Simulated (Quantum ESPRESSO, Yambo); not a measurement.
# Excitons of LiBr (Fm-3m): kernels and approximations, part 2 of 3

Aim: follow the lowest exciton of LiBr (Fm-3m) as the mesh is refined.

Quantum ESPRESSO 7.5 and Yambo 5.3.0; PBE and many-body steps on it, plane waves. Known limits of the many-body steps: not at the basis limit; no spin-orbit coupling; bindings not settled in the k mesh.

So far. Step 4 (Screening and self-energy, 6×6×6 mesh, 183 bands …): The gap on the mesh goes from 4.94 eV to 7.90 eV, a correction of +2.96 eV. Step 5 (Excitons): The lowest state lies at 7.255 eV, 0.640 eV under the direct gap.

### Step 6. Triplet (no exchange term)

Level of this step: Bethe-Salpeter equation on PBE with a scissors shift, plane waves, norm-conserving pseudopotentials (Yambo).

Contents of bse4.in:

```
optics
bss
bse
em1s
dipoles
rim_cut
RandQpts= 1000000
RandGvec= 1 RL
Chimod= "HARTREE"
BSKmod= "SEX"
BSEmod= "resonant"
BSSmod= "d"
BSENGexx= 1 RL
BSENGBlk= 6 Ry
% BSEQptR
 1 | 1 |
%
% BSEBands
 8 | 15 |
%
% BEnRange
 0 | 11 | eV
%
% BDmRange
 0.1 | 0.1 | eV
%
BEnSteps= 111
% BLongDir
 1 | 0 | 0 |
%
% BndsRnXs
 1 | 90 |
%
NGsBlkXs= 6 Ry
% LongDrXs
 1 | 1 | 1 |
%
% KfnQP_E
 2.957 | 1.0 | 1.0 |
%
WRbsWF
```

Command:

```sh
OMP_NUM_THREADS=1 mpirun -n 4 yambo -F bse4.in -J bse4,bse3_W -C bse4 > bse4.log
```

What it wrote:

```text
 Yambo, version 5.3.0

 [02] CORE Variables Setup
 =========================

  [... cell, symmetries and grids as in the set-up ...]

  [02.05] Energies & Occupations
  ==============================

  [X] === General ===
  [X] Electronic Temperature                        :  0.000000  0.000000 [eV K]
  [X] Bosonic    Temperature                        :  0.000000  0.000000 [eV K]
  [X] Finite Temperature mode                       : no
  [X] El. density                                   :  0.48050E+24 [cm-3]
  [X] Fermi Level                                   :  3.688161 [eV]

  [X] === Gaps and Widths ===
  [X] Conduction Band Min                           :  4.938102 [eV]
  [X] Valence Band Max                              :  0.000000 [eV]
  [X] Filled Bands                                  :  10
  [X] Empty Bands                                   :   11  183
  [X] Direct Gap                                    :  4.938102 [eV]
  [X] Direct Gap localized at k                     :  1
  [X] Indirect Gap                                  :  4.938102 [eV]
  [X] Indirect Gap between kpts                     :  1  1
  [X] Last valence band width                       :  1.136060 [eV]
  [X] 1st conduction band width                     :  2.744105 [eV]

 [03] Transferred momenta grid and indexing
 ==========================================

 IBZ Q-points                                      :  16
 BZ  Q-points                                      :  216

 K/Q-points units:
 rlu = crystal or reduced units; cc = cartesian coordinates; iku = interal k-units

 Q [ 1]         [rlu]:  0.000000  0.000000  0.000000
 Q [ 2]         [rlu]: -0.25020E-16 -0.25020E-16  0.16667
 Q [ 3]         [rlu]: -0.50040E-16 -0.50040E-16  0.33333
[...]
[K+QP] === Gaps and Widths ===
  [K+QP] Conduction Band Min                        :  7.895102 [eV]
  [K+QP] Valence Band Max                           :  0.000000 [eV]
  [K+QP] Filled Bands                               :  10
  [K+QP] Empty Bands                                :   11  183
  [K+QP] Direct Gap                                 :  7.895102 [eV]
  [K+QP] Direct Gap localized at k                  :  1
  [K+QP] Indirect Gap                               :  7.895102 [eV]
  [K+QP] Indirect Gap between kpts                  :  1  1
  [K+QP] Last valence band width                    :  1.136060 [eV]
  [K+QP] 1st conduction band width                  :  2.744105 [eV]

  [coarse-grid] Minimum Bare Gap        [ev]:  4.938102
  [coarse-grid] Minimum Gap Correction  [ev]:  2.957000

  Eqp @ K [ 1]
   -58.863      -58.863      -58.860      -58.860      -58.860      -44.353      -13.434     -0.10911E-10
  -0.31759E-11   0.0000       7.8951       13.478       13.478       13.478       15.207       15.207
   15.20716  16.19236  16.19236  16.90910  25.22029  32.38813  32.38813  32.38813
  Eqp @ K [ 2]
[...]
Eqp @ K [ 3]
[...]
Eqp @ K [ 8]
[...]
Eqp @ K [ 9]
[...]
[... 5 further rows ...]
   -1.68091  -1.13606  10.11196  11.28121  12.74836  13.50305  16.06289  18.24326
   20.25746  20.59195  23.44858  23.46500  24.84539  26.16731  26.63579  26.89935

 [06] Dipoles
 ============

  [06.01] Setup: observables and procedures
  =========================================

  [WARNING] [r,Vnl^pseudo] included in position and velocity dipoles.

  [WARNING] In case H contains other non local terms, these are neglected

 [07] Static Dielectric Matrix
 =============================

    [08.01.05.02] Main kernel loop
    ==============================

    [08.01.05.03] Wave-Function Phases
    ==================================

    [BSE] WF phases found       :  66.11328 [o/o]

   [08.01.06] BSE solver(s) @q1
   ============================

   [08.01.07] Diago Solver @q1
   ===========================

 [11] Game Over & Game summary
```

Hardware: 4 MPI ranks of AMD EPYC 9R45, shared host.

The lowest triplet lies at 7.194 eV; without spin-orbit coupling triplets are dark, so no spectrum is read.

The program warns that the window of bands cuts a degenerate level, which breaks the symmetry of states and spectrum.

### Step 7. Beyond Tamm-Dancoff

bse5.in, as its differences from bse4.in of step 6:

```diff
@@ -10,5 +10,5 @@
 BSKmod= "SEX"
-BSEmod= "resonant"
+BSEmod= "coupling"
 BSSmod= "d"
-BSENGexx= 1 RL
+BSENGexx= 30 Ry
 BSENGBlk= 6 Ry
@@ -18,3 +18,3 @@
 % BSEBands
- 8 | 15 |
+ 8 | 13 |
 %
```

Command:

```sh
OMP_NUM_THREADS=1 mpirun -n 4 yambo -F bse5.in -J bse5,bse3_W -C bse5 > bse5.log
```

What it wrote:

```text
 Yambo, version 5.3.0

 [02] CORE Variables Setup
 =========================

  [... cell, symmetries and grids as in the set-up ...]

  [02.05] Energies & Occupations
  ==============================

  [X] === General ===
  [X] Electronic Temperature                        :  0.000000  0.000000 [eV K]
  [X] Bosonic    Temperature                        :  0.000000  0.000000 [eV K]
  [X] Finite Temperature mode                       : no
  [X] El. density                                   :  0.48050E+24 [cm-3]
  [X] Fermi Level                                   :  3.688161 [eV]

  [X] === Gaps and Widths ===
  [X] Conduction Band Min                           :  4.938102 [eV]
  [X] Valence Band Max                              :  0.000000 [eV]
  [X] Filled Bands                                  :  10
  [X] Empty Bands                                   :   11  183
  [X] Direct Gap                                    :  4.938102 [eV]
  [X] Direct Gap localized at k                     :  1
  [X] Indirect Gap                                  :  4.938102 [eV]
  [X] Indirect Gap between kpts                     :  1  1
  [X] Last valence band width                       :  1.136060 [eV]
  [X] 1st conduction band width                     :  2.744105 [eV]

 [03] Transferred momenta grid and indexing
 ==========================================

 IBZ Q-points                                      :  16
 BZ  Q-points                                      :  216

 K/Q-points units:
 rlu = crystal or reduced units; cc = cartesian coordinates; iku = interal k-units

 Q [ 1]         [rlu]:  0.000000  0.000000  0.000000
 Q [ 2]         [rlu]: -0.25020E-16 -0.25020E-16  0.16667
 Q [ 3]         [rlu]: -0.50040E-16 -0.50040E-16  0.33333
[...]
[K+QP] Conduction Band Min                        :  7.895102 [eV]
  [K+QP] Valence Band Max                           :  0.000000 [eV]
  [K+QP] Filled Bands                               :  10
  [K+QP] Empty Bands                                :   11  183
  [K+QP] Direct Gap                                 :  7.895102 [eV]
  [K+QP] Direct Gap localized at k                  :  1
  [K+QP] Indirect Gap                               :  7.895102 [eV]
  [K+QP] Indirect Gap between kpts                  :  1  1
  [K+QP] Last valence band width                    :  1.136060 [eV]
  [K+QP] 1st conduction band width                  :  2.744105 [eV]

  [coarse-grid] Minimum Bare Gap        [ev]:  4.938102
  [coarse-grid] Minimum Gap Correction  [ev]:  2.957000

  Eqp @ K [ 1]
   -58.863      -58.863      -58.860      -58.860      -58.860      -44.353      -13.434     -0.10911E-10
  -0.31759E-11   0.0000       7.8951       13.478       13.478       13.478       15.207       15.207
   15.20716  16.19236  16.19236  16.90910  25.22029  32.38813  32.38813  32.38813
  Eqp @ K [ 2]
[...]
Eqp @ K [ 3]
[...]
Eqp @ K [ 8]
[...]
Eqp @ K [ 9]
[...]
[... 5 further rows ...]
   -1.68091  -1.13606  10.11196  11.28121  12.74836  13.50305  16.06289  18.24326
   20.25746  20.59195  23.44858  23.46500  24.84539  26.16731  26.63579  26.89935

 [06] Dipoles
 ============

  [06.01] Setup: observables and procedures
  =========================================

  [WARNING] [r,Vnl^pseudo] included in position and velocity dipoles.

  [WARNING] In case H contains other non local terms, these are neglected

 [07] Static Dielectric Matrix
 =============================

    [08.01.05.02] Main kernel loop
    ==============================

    [08.01.05.03] Wave-Function Phases
    ==================================

    [BSE] WF phases found       :  67.66493 [o/o]

   [08.01.06] BSE solver(s) @q1
   ============================

   [08.01.07] Diago Solver @q1
   ===========================

   [WARNING] Parallel non-herm diag not yet implemented. Switching to LK

 [11] Game Over & Game summary
```

Numbers from this step:

- transitions in the window: 1944
- direct gap of the transition levels: 7.895 eV
- lowest state: 7.259 eV
- first strong exciton (over a fiftieth of the strongest listed): 7.259 eV
- binding of the lowest state below the direct gap: 0.6363 eV
- Coulomb term of one mesh cell: 0.6217 eV

The binding is 1.0 times the screened Coulomb term of one mesh cell (0.62 eV), so it is not shown settled.

The lowest state lies at 7.259 eV, 0.636 eV under the direct gap.

The program warns that the window of bands cuts a degenerate level, which breaks the symmetry of states and spectrum.

### Step 8. Finite momentum (q 2)

bse6.in, as its differences from bse5.in of step 7:

```diff
@@ -10,3 +10,3 @@
 BSKmod= "SEX"
-BSEmod= "coupling"
+BSEmod= "resonant"
 BSSmod= "d"
@@ -15,6 +15,6 @@
 % BSEQptR
- 1 | 1 |
+ 2 | 2 |
 %
 % BSEBands
- 8 | 13 |
+ 8 | 14 |
 %
```

Command:

```sh
OMP_NUM_THREADS=1 mpirun -n 4 yambo -F bse6.in -J bse6,bse3_W -C bse6 > bse6.log
```

What it wrote:

```text
 Yambo, version 5.3.0

 [02] CORE Variables Setup
 =========================

  [... cell, symmetries and grids as in the set-up ...]

  [02.05] Energies & Occupations
  ==============================

  [X] === General ===
  [X] Electronic Temperature                        :  0.000000  0.000000 [eV K]
  [X] Bosonic    Temperature                        :  0.000000  0.000000 [eV K]
  [X] Finite Temperature mode                       : no
  [X] El. density                                   :  0.48050E+24 [cm-3]
[...]
[06] Dipoles
 ============

  [06.01] Setup: observables and procedures
  =========================================

  [WARNING] [r,Vnl^pseudo] included in position and velocity dipoles.

  [WARNING] In case H contains other non local terms, these are neglected

 [07] Static Dielectric Matrix
 =============================

    [08.01.05.02] Main kernel loop
    ==============================

    [08.01.05.03] Wave-Function Phases
    ==================================

    [BSE] WF phases found       :  66.77827 [o/o]

   [08.01.06] BSE solver(s) @q2
   ============================

   [08.01.07] Diago Solver @q2
   ===========================

 [11] Game Over & Game summary
```

This step gave:

```
transitions in the window                                      : 2592
lowest state                                                   : 7.325 eV
first strong exciton (over a fiftieth of the strongest listed) : 7.854 eV
```

The lowest state lies at 7.325 eV.

The program warns that the window of bands cuts a degenerate level, which breaks the symmetry of states and spectrum.

### Step 9. Finite momentum (q 3)

bse7.in, as its differences from bse6.in of step 8:

```diff
@@ -15,3 +15,3 @@
 % BSEQptR
- 2 | 2 |
+ 3 | 3 |
 %
```

Command:

```sh
OMP_NUM_THREADS=1 mpirun -n 4 yambo -F bse7.in -J bse7,bse3_W -C bse7 > bse7.log
```

What it wrote:

```text
 Yambo, version 5.3.0

 [02] CORE Variables Setup
 =========================

  [... cell, symmetries and grids as in the set-up ...]

  [02.05] Energies & Occupations
  ==============================

  [X] === General ===
  [X] Electronic Temperature                        :  0.000000  0.000000 [eV K]
  [X] Bosonic    Temperature                        :  0.000000  0.000000 [eV K]
  [X] Finite Temperature mode                       : no
  [X] El. density                                   :  0.48050E+24 [cm-3]
[...]
[06] Dipoles
 ============

  [06.01] Setup: observables and procedures
  =========================================

  [WARNING] [r,Vnl^pseudo] included in position and velocity dipoles.

  [WARNING] In case H contains other non local terms, these are neglected

 [07] Static Dielectric Matrix
 =============================

    [08.01.05.02] Main kernel loop
    ==============================

    [08.01.05.03] Wave-Function Phases
    ==================================

    [BSE] WF phases found       :  66.77827 [o/o]

   [08.01.06] BSE solver(s) @q3
   ============================

   [08.01.07] Diago Solver @q3
   ===========================

 [11] Game Over & Game summary
```

Hardware: 4 MPI ranks.

This step gave:

| Quantity | Value |
| --- | --- |
| transitions in the window | 2592 |
| lowest state | 7.449 eV |
| first strong exciton (over a fiftieth of the strongest listed) | 8.199 eV |

The lowest state lies at 7.449 eV.

The ε₂ has structure finer than the step of the table below, so its rows give means over 0.5 eV, whole bins alone (the curve runs from 0 to 11 eV). Peaks (eV: height): BSE 8.60: 6.12, 10.40: 9.75, 10.70: 8.16.

Longitudinal response along q; broadening 0.1 eV; transition window only; momentum transfer q number 3. Limits: finite bands, cutoff and mesh; no spin-orbit coupling; exciton not shown settled in the k mesh. The ε₂ by photon energy; means over each step:

```tsv
photon energy (eV)	BSE	no electron-hole interaction
0.5	0.00687	0.00498
1.0	0.00764	0.00544
1.5	0.00854	0.00596
2.0	0.00962	0.00657
2.5	0.0109	0.00728
3.0	0.0125	0.00810
3.5	0.0145	0.00908
4.0	0.0171	0.0103
4.5	0.0204	0.0117
5.0	0.0249	0.0134
5.5	0.0313	0.0156
6.0	0.0407	0.0185
6.5	0.0561	0.0222
7.0	0.0850	0.0272
7.5	0.159	0.0344
8.0	0.726	0.0455
8.5	3.77	0.0651
9.0	2.53	0.120
9.5	2.77	0.404
10.0	4.38	1.19
10.5	7.86	2.04
```

The program warns that the window of bands cuts a degenerate level, which breaks the symmetry of states and spectrum.

### Step 10. RPA with local fields (no direct term)

Contents of bse8.in:

```
optics
bss
bse
em1s
dipoles
rim_cut
RandQpts= 1000000
RandGvec= 1 RL
Chimod= "HARTREE"
BSKmod= "HARTREE"
BSEmod= "resonant"
BSSmod= "h"
BSENGexx= 30 Ry
BSENGBlk= 6 Ry
% BSEQptR
 1 | 1 |
%
% BSEBands
 8 | 16 |
%
% BEnRange
 0 | 13 | eV
%
% BDmRange
 0.1 | 0.1 | eV
%
BEnSteps= 131
% BLongDir
 1 | 0 | 0 |
%
% BndsRnXs
 1 | 90 |
%
NGsBlkXs= 6 Ry
% LongDrXs
 1 | 1 | 1 |
%
% KfnQP_E
 2.957 | 1.0 | 1.0 |
%
BSHayTrs= -0.02
```

Command:

```sh
OMP_NUM_THREADS=1 mpirun -n 4 yambo -F bse8.in -J bse8,bse3_W -C bse8 > bse8.log
```

What it wrote:

```text
 Yambo, version 5.3.0

 [02] CORE Variables Setup
 =========================

  [... cell, symmetries and grids as in the set-up ...]

  [02.05] Energies & Occupations
  ==============================

  [X] === General ===
  [X] Electronic Temperature                        :  0.000000  0.000000 [eV K]
  [X] Bosonic    Temperature                        :  0.000000  0.000000 [eV K]
  [X] Finite Temperature mode                       : no
  [X] El. density                                   :  0.48050E+24 [cm-3]
[...]
[08.02] BSE solver(s) @q1
  =========================

  [08.03] Haydock Solver in the optics basis @q1 using the hermitian scheme
  =========================================================================

  Accuracy (requested)      : -0.020000 [o/o]

  [WARNING] [EPS_extend] Possible inaccuracy in the EPS prolungation

  [WARNING] [EPS_extend] Possible inaccuracy in the EPS prolungation

  [WARNING] [EPS_extend] Possible inaccuracy in the EPS prolungation

[...]
[WARNING] [EPS_extend] Possible inaccuracy in the EPS prolungation

  [WARNING] [EPS_extend] Possible inaccuracy in the EPS prolungation
  Iterations                :  111

 [11] Game Over & Game summary
```

This step gave:

```yaml
transitions_in_the_window: 3888
direct_gap_of_the_transition_levels: 7.895 eV
```

The program warns that the window of bands cuts a degenerate level, which breaks the symmetry of states and spectrum.

### Step 11. Bands beyond the database

Contents of bse9.in:

```
optics
bss
bse
em1s
dipoles
rim_cut
RandQpts= 1000000
RandGvec= 1 RL
Chimod= "HARTREE"
BSKmod= "SEX"
BSEmod= "resonant"
BSSmod= "d"
BSENGexx= 30 Ry
BSENGBlk= 6 Ry
% BSEQptR
 1 | 1 |
%
% BSEBands
 10 | 203 |
%
% BEnRange
 0 | 11 | eV
%
% BDmRange
 0.1 | 0.1 | eV
%
BEnSteps= 111
% BLongDir
 1 | 0 | 0 |
%
% BndsRnXs
 1 | 90 |
%
NGsBlkXs= 6 Ry
% LongDrXs
 1 | 1 | 1 |
%
% KfnQP_E
 2.957 | 1.0 | 1.0 |
%
WRbsWF
```

Command:

```sh
OMP_NUM_THREADS=1 mpirun -n 4 yambo -F bse9.in -J bse9,bse3_W -C bse9 > bse9.log
```

What it wrote:

```text
 Yambo, version 5.3.0

 [02] CORE Variables Setup
 =========================

  [... cell, symmetries and grids as in the set-up ...]

  [02.05] Energies & Occupations
  ==============================

  [X] === General ===
  [X] Electronic Temperature                        :  0.000000  0.000000 [eV K]
  [X] Bosonic    Temperature                        :  0.000000  0.000000 [eV K]
  [X] Finite Temperature mode                       : no
  [X] El. density                                   :  0.48050E+24 [cm-3]
  [X] Fermi Level                                   :  3.688161 [eV]

  [X] === Gaps and Widths ===
  [X] Conduction Band Min                           :  4.938102 [eV]
  [X] Valence Band Max                              :  0.000000 [eV]
  [X] Filled Bands                                  :  10
  [X] Empty Bands                                   :   11  183
  [X] Direct Gap                                    :  4.938102 [eV]
  [X] Direct Gap localized at k                     :  1
  [X] Indirect Gap                                  :  4.938102 [eV]
  [X] Indirect Gap between kpts                     :  1  1
  [X] Last valence band width                       :  1.136060 [eV]
  [X] 1st conduction band width                     :  2.744105 [eV]

 [03] Transferred momenta grid and indexing
 ==========================================

 IBZ Q-points                                      :  16
 BZ  Q-points                                      :  216

 K/Q-points units:
 rlu = crystal or reduced units; cc = cartesian coordinates; iku = interal k-units

 Q [ 1]         [rlu]:  0.000000  0.000000  0.000000
 Q [ 2]         [rlu]: -0.25020E-16 -0.25020E-16  0.16667
 Q [ 3]         [rlu]: -0.50040E-16 -0.50040E-16  0.33333
[...]
[K+QP] === General ===
  [K+QP] Electronic Temperature                     :  0.000000  0.000000 [eV K]
  [K+QP] Bosonic    Temperature                     :  0.000000  0.000000 [eV K]
  [K+QP] Finite Temperature mode                    : no
  [K+QP] El. density                                :  0.48050E+24 [cm-3]
  [K+QP] Fermi Level                                :  0.000000 [eV]

  [K+QP] === Gaps and Widths ===
  [K+QP] Conduction Band Min                        :  7.895102 [eV]
  [K+QP] Valence Band Max                           :  0.000000 [eV]
  [K+QP] Filled Bands                               :  10
  [K+QP] Empty Bands                                :   11  183
  [K+QP] Direct Gap                                 :  7.895102 [eV]
  [K+QP] Direct Gap localized at k                  :  1
  [K+QP] Indirect Gap                               :  7.895102 [eV]
  [K+QP] Indirect Gap between kpts                  :  1  1
  [K+QP] Last valence band width                    :  1.136060 [eV]
  [K+QP] 1st conduction band width                  :  5.701105 [eV]

  [coarse-grid] Minimum Bare Gap        [ev]:  4.938102
  [coarse-grid] Minimum Gap Correction  [ev]:  2.957000

  Eqp @ K [ 1]
   -58.863      -58.863      -58.860      -58.860      -58.860      -44.353      -13.434     -0.10911E-10
  -0.31759E-11   0.0000       7.8951       13.478       13.478       13.478       15.207       15.207
   15.20716  16.19236  16.19236  16.90910  25.22029  32.38813  32.38813  32.38813
  Eqp @ K [ 2]
[...]
Eqp @ K [ 3]
[...]
Eqp @ K [ 8]
[...]
Eqp @ K [ 9]
[...]
[... 5 further rows ...]
   -1.68091  -1.13606  13.06896  14.23821  15.70536  16.46005  19.01989  21.20026
   23.21446  23.54895  26.40558  26.42200  24.84539  26.16731  26.63579  26.89935

 [06] Dipoles
 ============

  [06.01] Setup: observables and procedures
  =========================================

  [WARNING] [r,Vnl^pseudo] included in position and velocity dipoles.

  [WARNING] In case H contains other non local terms, these are neglected

 [07] Static Dielectric Matrix
 =============================
```

The run stopped with an error.

The fault put into this input: bands beyond the database.

(Part 2 of 3 ends here.)

[Paths, hosts, dates, memory and timing lines, banners, echoed tables and standing remarks are left out of the program output.]

[Logs are printed without paths, hosts, clocks, repeated set-up lines and the standing remarks that a program may print on its own settings, such as how far it seeks lower states.]

[Runs of the session that timed out or met a known fault of the program may be left out.]

[Hosts, paths, dates, database ids (printed as entryN), source tags and the programs' standing remarks are cut or masked in the printed files.]
